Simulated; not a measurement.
# How settings change the result for liquid (K,Li)2CO3 at 1000 K (114 atoms)

Aim: see how far forces, energy, pressure and gap of liquid (K,Li)2CO3 at 1000 K (114 atoms) move when the settings change, and what each change costs. A setting counts as converged where the r.m.s. difference of forces stays under 1 % of the r.m.s. force.

Method: Kohn-Sham DFT, PBE, PAW (set soft_2), plane waves.

## 1. Set-up

The cell holds 114 atoms: 19 C, 57 O, 14 K and 24 Li. Cell: a = 11.746 Å, b = 11.746 Å, c = 11.746 Å, α = 90.0°, β = 90.0°, γ = 90.0°. 14 K+, 24 Li+, 19 CO3 2- placed at random, at 1.9 g/cm³; overlaps pushed apart, then 10 ps at 1400 K with harmonic planar carbonate ions with charges +1 on C and -1 on O; Joung-Cheatham ions (J. Phys. Chem. B 112, 9020 (2008)); charges of ions scaled by 0.8. Snapshot after 20 ps at 1000 K and fixed volume. The starting density is a measured one.

Limits known from the start: The network of bonds at the start is that of the classical potential that made the cell, and needn't be the one that DFT or experiment would give. The Brillouin zone is sampled at Γ only, in a cell whose shortest periodic width is 12 Å.

## 2. Plane-wave single point

This run is the reference for what follows, at a cutoff of 420 eV.

Contents of input.yaml:

```yaml
crystal:
  lattice:
    - [11.7456, 0.0, 0.0]
    - [0.0, 11.7456, 0.0]
    - [0.0, 0.0, 11.7456]
  atoms:
    - { symbol: C, position: [0.3633, 0.1179, 0.45497] }
    - { symbol: O, position: [0.29484, 0.03402, 0.415] }
    - { symbol: O, position: [0.40287, 0.12035, 0.56771] }
    - { symbol: O, position: [0.41166, 0.18058, 0.37875] }
    - { symbol: C, position: [0.89035, 0.57996, 0.72313] }
    - { symbol: O, position: [0.85636, 0.57921, 0.82511] }
    - { symbol: O, position: [0.85616, 0.65283, 0.65552] }
    - { symbol: O, position: [0.96551, 0.51657, 0.69556] }
    - { symbol: C, position: [0.03678, 0.77847, 0.0564] }
    - { symbol: O, position: [0.09845, 0.75915, 0.1472] }
    - { symbol: O, position: [0.9356, 0.82168, 0.07154] }
    - { symbol: O, position: [0.05096, 0.73998, 0.96079] }
    - { symbol: C, position: [0.13852, 0.80104, 0.4958] }
    - { symbol: O, position: [0.14044, 0.78504, 0.39087] }
    - { symbol: O, position: [0.1272, 0.89892, 0.52535] }
    - { symbol: O, position: [0.10772, 0.71394, 0.54823] }
    - { symbol: C, position: [0.15667, 0.06878, 0.95651] }
    - { symbol: O, position: [0.1145, 0.12912, 0.03912] }
    - { symbol: O, position: [0.09242, 0.03836, 0.87608] }
    - { symbol: O, position: [0.25945, 0.069, 0.96578] }
    - { symbol: C, position: [0.96463, 0.07016, 0.30421] }
    - { symbol: O, position: [0.90523, 0.14947, 0.33851] }
    - { symbol: O, position: [0.06397, 0.10048, 0.27962] }
    - { symbol: O, position: [0.93573, 0.96132, 0.32855] }
    - { symbol: C, position: [0.85025, 0.59352, 0.25826] }
    - { symbol: O, position: [0.87154, 0.50119, 0.31008] }
    - { symbol: O, position: [0.88504, 0.68389, 0.31784] }
    - { symbol: O, position: [0.78735, 0.61203, 0.17341] }
    - { symbol: C, position: [0.98445, 0.20653, 0.6155] }
    - { symbol: O, position: [0.95592, 0.29429, 0.55305] }
    - { symbol: O, position: [0.97523, 0.22196, 0.72274] }
    - { symbol: O, position: [0.94925, 0.11119, 0.58274] }
    - { symbol: C, position: [0.64902, 0.95055, 0.45931] }
    - { symbol: O, position: [0.64955, 0.05536, 0.44237] }
    - { symbol: O, position: [0.63454, 0.9092, 0.56085] }
    - { symbol: O, position: [0.6604, 0.88926, 0.36956] }
    - { symbol: C, position: [0.5615, 0.03984, 0.11462] }
    - { symbol: O, position: [0.64258, 0.07073, 0.16877] }
    - { symbol: O, position: [0.47429, 0.02227, 0.16973] }
    - { symbol: O, position: [0.57858, 0.01917, 0.00874] }
    - { symbol: C, position: [0.79749, 0.93652, 0.817] }
    - { symbol: O, position: [0.76223, 0.86431, 0.88441] }
    - { symbol: O, position: [0.89903, 0.91974, 0.78607] }
    - { symbol: O, position: [0.77706, 0.03924, 0.82054] }
    - { symbol: C, position: [0.42415, 0.59142, 0.53572] }
    - { symbol: O, position: [0.34136, 0.53416, 0.56968] }
    - { symbol: O, position: [0.53718, 0.57521, 0.55237] }
    - { symbol: O, position: [0.39922, 0.64363, 0.44371] }
    - { symbol: C, position: [0.39255, 0.82927, 0.83952] }
    - { symbol: O, position: [0.36366, 0.8203, 0.94259] }
    - { symbol: O, position: [0.44834, 0.91127, 0.81826] }
    - { symbol: O, position: [0.34686, 0.76614, 0.75192] }
    - { symbol: C, position: [0.12472, 0.45783, 0.37461] }
    - { symbol: O, position: [0.15706, 0.54227, 0.32816] }
    - { symbol: O, position: [0.07697, 0.37234, 0.32194] }
    - { symbol: O, position: [0.09713, 0.46967, 0.47444] }
    - { symbol: C, position: [0.59405, 0.33582, 0.27375] }
    - { symbol: O, position: [0.55767, 0.44023, 0.30205] }
    - { symbol: O, position: [0.63948, 0.27729, 0.34001] }
    - { symbol: O, position: [0.56362, 0.30386, 0.17621] }
    - { symbol: C, position: [0.87155, 0.35966, 0.03116] }
    - { symbol: O, position: [0.90903, 0.36917, 0.93091] }
    - { symbol: O, position: [0.76769, 0.39555, 0.05983] }
    - { symbol: O, position: [0.93977, 0.30764, 0.10134] }
    - { symbol: C, position: [0.19954, 0.40368, 0.88761] }
    - { symbol: O, position: [0.22583, 0.49592, 0.90822] }
    - { symbol: O, position: [0.18822, 0.32815, 0.96515] }
    - { symbol: O, position: [0.20414, 0.38932, 0.77505] }
    - { symbol: C, position: [0.68972, 0.22784, 0.70302] }
    - { symbol: O, position: [0.71706, 0.31748, 0.76716] }
    - { symbol: O, position: [0.59733, 0.17495, 0.73617] }
    - { symbol: O, position: [0.70989, 0.21922, 0.60649] }
    - { symbol: C, position: [0.49661, 0.56825, 0.00891] }
    - { symbol: O, position: [0.59891, 0.58658, 0.00295] }
    - { symbol: O, position: [0.46312, 0.57488, 0.90883] }
    - { symbol: O, position: [0.43471, 0.61552, 0.08644] }
    - { symbol: K, position: [0.24331, 0.01162, 0.19822] }
    - { symbol: K, position: [0.50361, 0.33283, 0.52036] }
    [... 30 atom lines left out ...]
    - { symbol: Li, position: [0.07842, 0.40776, 0.62652] }
    - { symbol: Li, position: [0.07243, 0.2591, 0.20173] }
    - { symbol: Li, position: [0.80922, 0.15171, 0.48435] }
    - { symbol: Li, position: [0.13054, 0.9861, 0.39017] }
    - { symbol: Li, position: [0.05741, 0.24212, 0.93521] }
    - { symbol: Li, position: [0.64474, 0.48531, 0.1569] }
kpoints:
  mp_grid: { grid: [1, 1, 1] }
hamiltonian:
  xc: pbe
scf:
  occupations: { method: fixed }
output:
  forces: true
  stress: true
  populations: intrinsic
  dos:
    method: { smearing: { sigma: 0.08 } }
    de: 0.1
    projected: { site_lists: { C: [C], K: [K], Li: [Li], O: [O] } }
  eigenvalues: true
  write_density: true
  write_potential: true
  volumetric_format: npy
  elf: true
```

The run is started by

```sh
$ dft run input.yaml --threads 4 --pin off --max-ram 8192MiB --backend cpu --events-out ev --progress --plain --runs-dir out
```

Numbers of over 12 decimals in the logs are rounded to 6 here.

What it wrote:

```text
Engine: dft, x86_64-unknown-linux-gnu
Pseudopotentials: kind: paw
Pseudopotential: C, paw, valence charge 4, recommended cutoff 420 eV (normal), C.paw
Pseudopotential: O, paw, valence charge 6, recommended cutoff 420 eV (normal), O.paw
Pseudopotential: K, paw, valence charge 9, recommended cutoff 420 eV (normal), K.paw
Pseudopotential: Li, paw, valence charge 3, recommended cutoff 420 eV (normal), Li.paw
Functional definition: PBE
  parameter kappa = 0.804
  parameter beta = 0.066725
  exchange = pbe_x(kappa = kappa, mu = beta*pi^2/3)
  correlation = pbe_c(beta = beta)
Crystal: 114 atoms, lattice volume = 1620.413 Å³
Basis set: ecut = 420 eV, 31559 PW (Γ), exchange–correlation on 160×160×160 points (8 copies of the dense FFT grid, shifted against one another)
Bands: 422, of which v1, the nominal top of the filled ones, is band 308 counted from 1 (307 counted from 0)
Symmetry: 1 space group operations
Space group: P1 (ITA 1), of the structure as read, at distance tolerance 1.2e-4 Å
k-points: 1
Non-local potential: C, projectors of the file, l = 0: 2, l = 1: 2, l = 2: 1
Non-local potential: O, projectors of the file, l = 0: 2, l = 1: 2, l = 2: 1
Non-local potential: K, projectors of the file, l = 0: 3, l = 1: 2, l = 2: 2
Non-local potential: Li, projectors of the file, l = 0: 3, l = 1: 2, l = 2: 1
PAW form: soft (Blöchl's): semilocal exchange-correlation on the pseudo side does not see the compensation charge
PAW one-centre angular grid: C, 110 points (default); XC on 64 Gauss nodes
PAW one-centre angular grid: O, 110 points (default); XC on 64 Gauss nodes
PAW one-centre angular grid: K, 110 points (default); XC on 64 Gauss nodes
PAW one-centre angular grid: Li, 110 points (default); XC on 64 Gauss nodes
Initial density: superposition of atomic densities (neutral atoms: chi_scale 0, normalization atom), corrected by the library's trained network
Initial wavefunctions: pseudopotential atomic-orbital guess
Functional: x = pbe(κ = 0.804, μ = 0.219515), c = pbe(β = 0.066725)
SCF iter   1: F=—  HF=-63593.641167 eV  |F-HF|=—  |Δ(HF+E_count)|=         —  Δρ=3.06e-3  dr2=3.03e-1  ethr=1.77e-3  ⟨swp⟩=5.0  Hψ=1469  notcnv=0  defer=112
preconditioner: auto → Resta (q_TF=auto, 2.322 Å⁻¹)  ε∞=2.9  [insulator: Δε(μ)=2.383 eV  Ē_g=15.590 eV  n_scr=340 (ndim 8)  ℏωp=21.4 eV  f_vac=0.195  ε∞_Penn≈2.9]
SCF iter   2: F=—  HF=-63593.586806 eV  |F-HF|=—  |Δ(HF+E_count)|=   5.44e-2  Δρ=1.55e-3  dr2=7.71e-2  ethr=4.93e-5  ⟨swp⟩=2.0  Hψ=750  notcnv=0  defer=112
SCF iter   3: F=—  HF=-63593.583392 eV  |F-HF|=—  |Δ(HF+E_count)|=   3.41e-3  Δρ=8.47e-4  dr2=2.58e-2  ethr=1.25e-5  ⟨swp⟩=3.0  Hψ=576  notcnv=0  defer=112
SCF iter   4: F=—  HF=-63593.579562 eV  |F-HF|=—  |Δ(HF+E_count)|=   3.83e-3  Δρ=4.21e-4  dr2=3.71e-3  ethr=4.19e-6  ⟨swp⟩=3.0  Hψ=574  notcnv=0  defer=112
SCF iter   5: F=—  HF=-63593.579368 eV  |F-HF|=—  |Δ(HF+E_count)|=   1.94e-4  Δρ=2.17e-4  dr2=6.99e-4  ethr=6.02e-7  ⟨swp⟩=2.0  Hψ=744  notcnv=0  defer=112
SCF iter   6: F=—  HF=-63593.579451 eV  |F-HF|=—  |Δ(HF+E_count)|=   8.38e-5  Δρ=7.12e-5  dr2=7.55e-5  ethr=1.13e-7  ⟨swp⟩=2.0  Hψ=573  notcnv=0  defer=112
SCF iter   7: F=—  HF=-63593.579387 eV  |F-HF|=—  |Δ(HF+E_count)|=   6.48e-5  Δρ=3.01e-5  dr2=1.37e-5  ethr=1.23e-8  ⟨swp⟩=2.0  Hψ=619  notcnv=0  defer=111
SCF iter   8: F=—  HF=-63593.579389 eV  |F-HF|=—  |Δ(HF+E_count)|=   2.34e-6  Δρ=1.24e-5  dr2=2.42e-6  ethr=2.22e-9  ⟨swp⟩=2.0  Hψ=572  notcnv=0  defer=112
SCF iter   9: F=—  HF=-63593.579390 eV  |F-HF|=—  |Δ(HF+E_count)|=   1.37e-6  Δρ=4.47e-6  dr2=3.45e-7  ethr=3.93e-10  ⟨swp⟩=2.0  Hψ=568  notcnv=0  defer=112
SCF iter  10: F=-63593.579391 eV  HF=-63593.579391 eV  |F-HF|=2.34e-8  |Δ(HF+E_count)|=   2.26e-7  Δρ=2.56e-6  dr2=9.87e-8  ethr=1.62e-11  ⟨swp⟩=22.0  Hψ=4098  notcnv=0
SCF 1 converged in 10 iterations: F = -63593.579391 eV  dr2 = 9.87e-8
  greatest PAW one-centre occupation: 1.000 electrons in one spin orbital (limit 2), on the Li atom at site 93 (counted from 0), in its partial waves of l = 0
SCF converged after 10 iterations
Free energy (F): -63593.579391 eV
Harris-Foulkes:  -63593.579391 eV  (|F-HF|=2.34e-8)
Internal energy: -63593.579391 eV  (E = F + TS)
E sigma→0 (E₀):  -63593.579391 eV
Fermi energy:    3.555018 eV
--- Per-component energies (eV) ---
  E_band       = -6069.914756
  E_kinetic    = 15932.213124
  E_local      = -47305.131356  (includes V_loc(G=0)·N_el)
  E_nonlocal   = 2664.871124
  E_hartree    = 17352.593403
  E_xc         = -7282.816400
  E_vxc        = -9153.030881  (∫ρ·V_xc dr)
  E_paw        = -22381.542244  (= ΣΔE_a)
  E_vpaw       = -2914.157366  (= ΣTr[D̂ρ^β])
  E_aug_tail   = 0.143060  (compensation charges beyond the density's cutoff)
  E_ewald      = -22573.910102
  E_smearing   = -0.000000  (= −TS)
  E_closure    = -0.000000  (closes the sum)
  Σ components = -63593.579391   (vs F -63593.579391, Δ=0.00e0)
--- Forces (eV/Å), atoms counted from 1 ---
  atom   1  C      1.07128757    -2.61197699     0.36157753
  atom   2  O      0.80735467     1.99417469     1.75570424
  atom   3  O     -1.51318436    -0.11047835    -3.54317341
  atom   4  O     -0.42337693     0.81724875     0.63370343
  atom   5  C     -0.37974083     1.94219736     0.82468727
  atom   6  O     -2.53313650     0.13914360     4.13346479
  atom   7  O     -2.66858892     3.32150375    -3.08040748
  atom   8  O      4.59446547    -5.64226629    -1.83051557
  atom   9  C     -2.17027475     0.06468189     3.96258953
  atom  10  O      0.60305930     0.42474313    -0.84725997
  atom  11  O     -0.85980327     2.04202939     0.55745622
  atom  12  O      2.35022090    -2.03818777    -4.38967084
  atom  13  C     -3.10456555    -1.39462897    -2.54228629
  atom  14  O      2.07030214    -0.28377422    -5.98690056
[...]
atom 113  Li    -0.20996790    -0.00451532     0.27465903
  atom 114  Li     0.31997828     0.48082675    -0.77993612
  max |Σ_I F_I| component: 9.37e-5 eV/Å
--- Stress (GPa, compression-positive) ---
        4.465936      -0.197754      -1.994470
       -0.197753       6.810440       0.095038
       -1.994468       0.095038       7.790554
  P = ⅓ Tr σ = 6.3556 GPa (63.556 kbar)
--- Band table (eV) ---
  k-point 0: bands = ["-43.4836", "-42.8952", "-42.7777", "-42.6530", [... 406 levels ...], "11.4530", "11.4891", "11.4921", "11.5622", "11.6225", "11.6753", "11.7010", "11.7271", "11.7837", "11.8346", "11.8608", "11.8858"]
--- intrinsic populations: 114 sites ---
  site symbol       q [e]
     0      C      3.4082
     1      O      6.7507
     2      O      6.7816
[...]
113     Li      2.2447
  spilling = -0.000000 (of n_electrons = 616.000000)
```

It took 13 s on 4 threads of Intel Xeon 6975P-C (Granite Rapids), shared host; peak memory 2.2 GiB.

Numbers from this run:

| Item | Value |
| --- | --- |
| free energy | -63593.5794 eV |
| free energy per atom | -557.8384 eV/atom |
| SCF cycles | 10 |
| pressure | 6.356 GPa |
| r.m.s. force component | 2.487 eV/Å |
| longest force | 12.87 eV/Å |
| Fermi energy | 3.555 eV |
| gap (highest filled to lowest empty level) | 1.778 eV |

The r.m.s. force component of 2.5 eV/Å and the pressure of 6.4 GPa set the scale for the differences below.

(Continued in part 2 of 3.)

[Logs are printed without paths, hosts, clocks, repeated set-up lines and the standing remarks that a program may print on its own settings, such as how far it seeks lower states.]

[Hosts, paths, dates, database ids (printed as entryN), source tags and the programs' standing remarks are cut or masked in the printed files.]
